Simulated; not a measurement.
# SiC (P6_3mc): Br_C, q = +2, part 2 of 2

Wanted: the geometry of Br_C at charge +2 in SiC (P6_3mc), and the states that it brings. We take a cell of 108 host atoms with 1 C taken out and 1 Br put in.

Plane-wave PAW DFT, r2SCAN; relaxation and single points of a defect supercell at fixed charge in a uniform background.

So far: Set-up; Geometry, r2SCAN.

**2. Geometry, r2SCAN (continued)**

Level of this step: plane-wave PAW DFT, r2SCAN; relaxation of all atoms of a defect supercell at fixed charge in a uniform background; PAW set soft_1.

Relaxation path:

| step | energy less that of the first step (eV) | largest force component (eV/Å) |
| --- | --- | --- |
| 1 | 0.0000 | 21.2784 |
| 2 | -9.9881 | 8.3332 |
| 3 | -15.2120 | 3.0815 |
| 4 | -15.9316 | 0.7175 |
| 5 | -15.9897 | 0.1000 |
| 6 | -15.9921 | 0.0679 |
| 7 | -15.9928 | 0.0344 |
| 8 | -15.9930 | 0.0259 |
| 9 | -15.9931 | 0.0181 |

The atoms that moved most (Å, from the sites as typed, ahead of the random displacement):

| atom | dx | dy | dz | length |
| --- | --- | --- | --- | --- |
| Si51 | 0.008 | -0.004 | 0.506 | 0.506 |
| Si53 | -0.388 | -0.228 | -0.167 | 0.480 |
| Si101 | 0.005 | 0.443 | -0.164 | 0.472 |
| Si89 | 0.312 | -0.181 | -0.146 | 0.389 |
| Si37 | 0.008 | -0.030 | 0.070 | 0.076 |
| Si85 | 0.029 | 0.008 | 0.070 | 0.076 |
| Si49 | -0.011 | 0.006 | 0.069 | 0.070 |
| C93 | 0.038 | 0.016 | 0.048 | 0.063 |

The largest force component ends at 0.0181 eV/Å, within the tolerance of 0.02 eV/Å. The energy fell by 15.99 eV, counted from the randomly displaced start.

Neighbours of Br59 at the end:

| atom | distance (Å) |
| --- | --- |
| Si89 | 2.318 |
| Si101 | 2.352 |
| Si53 | 2.356 |
| Si51 | 2.370 |
| C23 | 3.072 |
| C71 | 3.075 |
| C57 | 3.092 |
| C11 | 3.108 |
| C107 | 3.114 |
| C47 | 3.123 |
| C95 | 3.126 |
| C45 | 3.131 |
| C93 | 3.134 |
| C56 | 3.156 |
| C104 | 3.157 |
| C92 | 3.166 |

**3. Levels and charges at this geometry**

The relaxed structure is kept and the sampling changed to a 2×2×2 shifted mesh. This run also reports how far each state near the gap is spread, and the spin density at the nuclei.

The sampling is now a 2×2×2 shifted mesh.

File qp2_M1.point/input.yaml:

```yaml
crystal:
  checkpoint: "../qp2_M1.relax.run"
  host: checkpoint
total_charge: 2
basis:
  ecutwfc: 500
  xc_grid: 2
hamiltonian:
  xc: r2scan
  pseudopotentials: { kind: paw, paw: { folder: soft_1 } }
kpoints:
  mp_grid: { grid: [2, 2, 2], shift: [0.5, 0.5, 0.5] }
magnetization:
  spin_polarized: true
  initial_magnetization: 1
  spin_locking: { lock_magnetization: hard }
scf:
  occupations: { method: fermi_dirac, width: 0.01 }
  max_iter: 60
output:
  forces: true
  eigenvalues: true
  charged_corrections:
    epsilon: [7.09, 7.09, 7.35]
    static_epsilon: [10.43, 10.43, 10.95]
    defect_position: [0.555556, 0.444444, 0.541528]
  eigenstates: { localisation: true }
  populations: true
  efg: {}
checkpoint:
  read: "../qp2_M1.relax.run"
  write: "../qp2_M1.point.run"
  compress: false
  write_wavefunctions: false
  write_every: 100000
```

Started as:

```sh
dft run input.yaml --threads 8 --pin off --max-ram 15073MiB --backend cpu --events-out ev --progress --plain --runs-dir out
```

Numbers of over 12 decimals in the logs are rounded to 6 here.

Log:

```text
[...]
crystal.checkpoint: the structure is that of <dir>, a `relax` run, at its step 9: its result, under r2scan at a charge of 2 e; 108 atoms read, 0 with a starting moment; crystal.structure_sha256 for this input is
[...]
Crystal: 108 atoms, lattice volume = 1116.095 Å³
Basis set: ecut = 500 eV, 28399 PW (Γ), exchange–correlation on 144×144×240 points (8 copies of the dense FFT grid, shifted against one another)
Bands: 325, of which v1, the nominal top of the filled ones, is band 217 counted from 1 (216 counted from 0)
Symmetry: 1 space group operations
[...]
k-points: 4 of 8 (time reversal used)
[...]
Stability of the state it starts from, as read at its close in the collinear treatment: not read, because the mixer in use, unlike msr1, does not test its closes by its own steps (another_mixer); its run was given moments
Starting moments: Σ|m| = 1 μB on 108 of 108 sites; this step starts from the density that it was given
[...]
SCF iter  12: F=-50688.324336 eV  HF=-50688.324336 eV  |F-HF|=1.83e-9  |Δ(HF+E_count)|=   4.50e-9  Δρ=4.69e-7 (↑4.69e-7 ↓4.39e-7)  dr2=7.11e-9  dr2_τ=2.87e-11  dr2_m=1.66e-10  M=1.000 μB ∫|m|=1.167 μB  ethr=4.80e-12  ⟨swp⟩=3.5  Hψ=5806  notcnv=0
SCF 1 converged in 12 iterations: F = -50688.324336 eV  dr2 = 7.11e-9
[...]
this state was not tested for a lower state beside it, because the mixer in use, unlike msr1, does not test its closes by its own steps (another_mixer; see scf.mixing.algorithm and scf.lower_state_search)
SCF converged after 12 iterations
Magnetization: 1.0000 μB (217.0000 up, 216.0000 down)
Absolute magnetization: 1.1702 μB (∫|ρ↑−ρ↓|, with the PAW one-centre terms)
[...]
Per-site moments (μB) at R_I (Å): [(0.000644613, 0.773796), (0.00155361, 0.766089), (0.00345262, 0.771454), [... 105 left out ...]
Free energy (F): -50688.324336 eV
[...]
Internal energy: -50688.324336 eV  (E = F + TS)
E sigma→0 (E₀):  -50688.324336 eV
Fermi energy:    11.496874 (↑ 11.624634, ↓ 10.612797) eV
[...]
--- Forces (eV/Å), atoms counted from 1 ---
  atom   1  Si     0.01485146    -0.01892077     0.01975233
  atom   2  Si    -0.03457409     0.01063872     0.07825966
  [... 20 atoms left out ...]
  atom  23  C     -0.07598833     0.06252683    -0.05482957
  [... 23 atoms left out ...]
  atom  47  C      0.03352031     0.05155554     0.00733967
  [... 3 atoms left out ...]
  atom  51  Si     0.00317566     0.00245855    -0.08090628
  [... 1 atom left out ...]
  atom  53  Si     0.08766626    -0.06795652     0.09100639
  [... 5 atoms left out ...]
  atom  59  Br     0.06830698    -0.02270579     0.10159507
  [... 11 atoms left out ...]
  atom  71  C     -0.08219826     0.03991257    -0.05978685
  [... 17 atoms left out ...]
  atom  89  Si     0.05895683    -0.03000073     0.00757224
  [... 5 atoms left out ...]
  atom  95  C     -0.02641112    -0.04441537     0.01518138
  [... 5 atoms left out ...]
  atom 101  Si     0.10286869    -0.09194548     0.10668895
  [... 5 atoms left out ...]
  atom 107  C     -0.23459768     0.02032415    -0.17738635
  [... 1 atom left out ...]
  max |Σ_I F_I| component: 3.08e-2 eV/Å
--- PAW observables at the nuclei: V_zz in 10²¹ V/m², potentials from the cell's mean, atoms counted from 1 ---
  [... 44 lines on atoms farther from the defect left out ...]
  atom  23  C  V_zz =    +0.763223   η = 0.0776   by run symmetry: allowed
            electrostatic potential = -418.351691 V   contact ρ = 865.718178 e/Å³   contact ρ_s (e/Å³): all electrons +0.159930, valence +0.146979
  [... 46 lines on atoms farther from the defect left out ...]
  atom  47  C  V_zz =    +0.608623   η = 0.1135   by run symmetry: allowed
[...]
atom  51  Si V_zz =   +10.710229   η = 0.0027   by run symmetry: allowed
[...]
atom  53  Si V_zz =    +9.854797   η = 0.0511   by run symmetry: allowed
[...]
atom  59  Br V_zz =    +2.124789   η = 0.4161   by run symmetry: allowed
[...]
atom  71  C  V_zz =    +0.759130   η = 0.0720   by run symmetry: allowed
[...]
atom  89  Si V_zz =   +11.096085   η = 0.0425   by run symmetry: allowed
[...]
atom  95  C  V_zz =    +0.607663   η = 0.1069   by run symmetry: allowed
[...]
atom 101  Si V_zz =   +10.117736   η = 0.0489   by run symmetry: allowed
[...]
atom 107  C  V_zz =    +0.841085   η = 0.0303   by run symmetry: allowed
[...]
F Makov-Payne    = n/a  (the rows are of the electrons' constant alone; dft place-levels tells what screens the charge)
[...]
--- Band table (eV; the first three rows and the last of 8) ---
[...]
[... further k-points left out ...]
--- Löwdin populations: 108 sites ---
  site symbol       q [e]    m [muB]
     0     Si      2.9189     0.0031
     1     Si      2.9205     0.0038
  [... 20 atoms left out ...]
    22      C      4.9636     0.0042
  [... 23 atoms left out ...]
    46      C      4.9664     0.0079
  [... 3 atoms left out ...]
    50     Si      2.9964     0.1089
  [... 1 atom left out ...]
    52     Si      3.0262     0.1463
  [... 5 atoms left out ...]
    58     Br      6.6479     0.0312
  [... 11 atoms left out ...]
    70      C      4.9636     0.0037
  [... 17 atoms left out ...]
    88     Si      2.9849     0.0524
  [... 5 atoms left out ...]
    94      C      4.9670     0.0093
  [... 5 atoms left out ...]
   100     Si      3.0187     0.1302
  [... 5 atoms left out ...]
   106      C      4.9598     0.0036
  [... 1 atom left out ...]
  spilling = 0.010478 (of n_electrons = 433.000000)
```

Elapsed: 5 min, on 8 threads of Arm Neoverse V1, shared host; peak memory 11 GiB.

In the SCF lines HF is the Harris–Foulkes energy and dr2 the Hartree energy of the density residual, in eV; the loop may stop once dr2 is under the threshold and the program's other checks hold. Hψ counts applications of the Hamiltonian.

Under r2SCAN at a 2×2×2 shifted mesh the largest force component on this structure is 0.23 eV/Å, so it isn't at rest in these settings.

From eigenstates.tsv, first k-point; energies on the run's zero. The participation number counts the atoms that a state is spread over, of 108; bands count from 0.

| spin | band | energy (eV) | occupation | participation | largest share on | share |
| --- | --- | --- | --- | --- | --- | --- |
| down | 210 | 8.875 | 1.00 | 64.1 | C72 | 0.03 |
| down | 211 | 8.932 | 1.00 | 63.8 | C58 | 0.03 |
| down | 212 | 9.064 | 1.00 | 72.9 | C103 | 0.03 |
| down | 213 | 9.110 | 1.00 | 67.0 | C24 | 0.03 |
| down | 214 | 9.187 | 1.00 | 62.7 | C36 | 0.03 |
| down | 215 | 9.327 | 1.00 | 64.6 | C36 | 0.03 |
| down | 216 | 11.733 | 0.00 | 40.1 | Si51 | 0.07 |
| down | 217 | 12.318 | 0.00 | 63.7 | Si89 | 0.06 |
| down | 218 | 12.616 | 0.00 | 79.9 | Si88 | 0.02 |
| down | 219 | 12.711 | 0.00 | 82.1 | Si101 | 0.04 |
| down | 220 | 12.734 | 0.00 | 78.6 | Si53 | 0.04 |
| up | 211 | 8.928 | 1.00 | 63.5 | C94 | 0.03 |
| up | 212 | 9.059 | 1.00 | 72.7 | C103 | 0.03 |
| up | 213 | 9.105 | 1.00 | 66.8 | C24 | 0.03 |
| up | 214 | 9.181 | 1.00 | 62.7 | C36 | 0.03 |
| up | 215 | 9.323 | 1.00 | 64.1 | C36 | 0.03 |
| up | 216 | 11.343 | 1.00 | 33.7 | Si53 | 0.08 |
| up | 217 | 12.197 | 0.00 | 48.0 | Si89 | 0.08 |
| up | 218 | 12.436 | 0.00 | 30.2 | Si101 | 0.10 |
| up | 219 | 12.551 | 0.00 | 49.2 | Si51 | 0.09 |
| up | 220 | 12.644 | 0.00 | 70.2 | Si51 | 0.05 |
| up | 221 | 12.714 | 0.00 | 77.4 | Si51 | 0.04 |

Under r2SCAN at the first k-point of a 2×2×2 shifted mesh, the highest filled state is spin up, spread over 34 of 108 atoms, and the lowest empty one, 0.39 eV above it, is spin down, spread over 40 of 108 atoms.

Löwdin populations of the atoms near the centre, and their excess over far atoms of the same element, which can also hold differences between inequivalent host sites (the log counts sites from 0):

| atom | distance from the centre (Å) | electrons | excess |
| --- | --- | --- | --- |
| Br59 | 0.04 | 6.648 | - |
| Si89 | 2.27 | 2.985 | 0.059 |
| Si101 | 2.36 | 3.019 | 0.092 |
| Si53 | 2.37 | 3.026 | 0.100 |
| Si51 | 2.40 | 2.996 | 0.070 |
| C95 | 3.09 | 4.967 | -0.004 |
| C47 | 3.09 | 4.966 | -0.005 |
| C71 | 3.10 | 4.964 | -0.008 |

The atoms' spheres hold 0.23 of the 1 μB, none over 0.03 μB.

Contact couplings A = (2/3) μ0 ge μB gN μN ρs / (2S h), for each element's most abundant magnetic isotope:

| atom | isotope | distance from the centre (Å) | contact spin density (e/Å³) | A (MHz) |
| --- | --- | --- | --- | --- |
| Br59 | 79Br | 0.04 | 5.11 | 851.6 |
| Si50 | 29Si | 3.17 | 0.588 | -77.5 |
| Si53 | 29Si | 2.37 | 0.404 | -53.3 |
| Si51 | 29Si | 2.40 | 0.375 | -49.4 |
| Si101 | 29Si | 2.36 | 0.364 | -47.9 |
| C23 | 13C | 3.11 | 0.160 | 26.6 |
| C71 | 13C | 3.10 | 0.151 | 25.1 |
| C107 | 13C | 3.11 | 0.147 | 24.6 |
| C11 | 13C | 3.11 | 0.146 | 24.4 |
| C95 | 13C | 3.09 | 0.132 | 22.0 |

From the caveats of place-levels on the r2SCAN run of this state at a 2×2×2 shifted mesh, each cut to its opening words:

- charge +2 (1 μB): it parts from the run at its places by a charge that spreads by about 2.7 Å along one vector (1.4 Å or more is wide), by its potential at epsilon [7.09, 7.09, [...]
- charge +2 (1 μB): its sublattices stand up to 0.0447 Å off the host's, which by the two runs' forces adds about +0.01 eV to its energy against the host's, and moves the band [...]
- charge +2 (1 μB): flagged: stability check not made

**4. Summary of results**

* charge: +2
* total moment: 1.00 μB, locked in the input
* energy gained in the first finished relaxation of this state as set up: 15.99 eV, from the randomly displaced start
* largest displacement from the ideal sites: 0.51 Å
* neighbours of Br59: Si 2.32, Si 2.35, Si 2.36, Si 2.37, C 3.07, C 3.07, C 3.09, C 3.11, C 3.11, C 3.12, C 3.13, C 3.13, C 3.13 Å
* move of Br59 off its site: 0.04 Å
* highest filled state at the first k-point: spin up, spread over 34 of 108 atoms
* lowest empty state at the first k-point: 0.39 eV above it, spin down, spread over 40 of 108 atoms

At charge +2 the cell relaxes by 15.99 eV from its start (a figure that depends in part on that start) in its first finished relaxation; after the last one (r2SCAN) atoms stand up to 0.51 Å from the ideal sites; at the first k-point the highest filled state is spread over 34 of 108 atoms and the lowest empty one lies 0.39 eV above it. place-levels (r2SCAN) holds charge +2 at 1 μB, and puts (+2/+1) at 1.63 eV above the valence top, with a gap of 2.37 eV. The energy fell by 15.993 eV from the randomly displaced start; against the sites as typed, Si51 ends farthest off, by 0.51 Å. Against a neutral run at the same places, place-levels reads the difference in charge as wide (2.66 Å where it is widest against the cell, wide from 1.39 Å); the carrier so read can be that of either run. Under r2SCAN the spin or a carrier reads as spread out; as far as it is, those hyperfine couplings shrink as the cell grows and aren't those of a centre alone. What this leaves open: r2SCAN makes the gap too small and tends to spread out bound carriers; force components of up to 0.23 eV/Å remain in a run at the final settings.

[Logs are printed without paths, hosts, clocks, repeated set-up lines and the standing remarks that a program may print on its own settings, such as how far it seeks lower states.]

[Hosts, paths, dates, database ids (printed as entryN), source tags and the programs' standing remarks are cut or masked in the printed files.]

[A defect's name tells the site on which it was built; relaxed atoms can leave that site.]

[For some hosts the program warned that the k-mesh of the response run may be too coarse for force constants and the static dielectric constant; such warnings are not shown here.]
